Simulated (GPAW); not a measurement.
Computed results, one entry a study.

## GaP: optical spectrum from first principles

Symmetry: F-43m, No. 216, cubic system. Conventional cell: a = 5.451 Å, b = 5.451 Å, c = 5.451 Å, α = 90.00°, β = 90.00°, γ = 90.00°. Nearest to Ga lie 4 P at 2.36 Å. Nearest to P lie 4 Ga at 2.36 Å. Farther neighbours are not listed.

```yaml
method: DFT, LDA, plane-wave PAW (GPAW data sets), scalar-relativistic, RPA, optical limit (and 2 further levels or steps)
program: GPAW 26.7.0
settings_of_one_run: response mesh 16×16×16, line width 0.1 eV, local field cutoff 50 eV, cutoff 500 eV, RPA kernel
cost: 3 runs, 64 s in all on 1 thread of Arm Neoverse V1, shared host (the runs of this entry)
notes: Excitons and phonon-assisted transitions are missing; LDA gaps are as a rule too small, which pulls the onset down and ε∞ up. Distinct maxima of Im ε, read by a parabola through the highest points, lie at 4.38 eV (29), 4.78 eV (23) and 5.82 eV (11).
electronic_dielectric_constant_eps_infinity_mean_over_x_y_and_z_by_symmetry_where_fewer_were_run_rpa: 10.2
main_peak_of_im_epsilon_first_axis: 4.38 eV
centre_of_weight_of_the_strongest_loss_peak_in_the_window_first_axis: 17.1 eV
```

At this level (LDA, RPA) GaP has ε∞ = 10.2 and n = 3.26 at 1550 nm, and Im ε peaks at 4.4 eV. On the mesh the gap is 1.46 eV and the least direct gap 1.69 eV, so on this mesh the band edges lie at different points.

[Machine, clock and banner lines and Python warnings are left out of the logs.]

[Logs are printed without paths, hosts, clocks, repeated set-up lines and the standing remarks that a program may print on its own settings, such as how far it seeks lower states.]

[Hosts, paths, dates, database ids (printed as entryN), source tags and the programs' standing remarks are cut or masked in the printed files.]
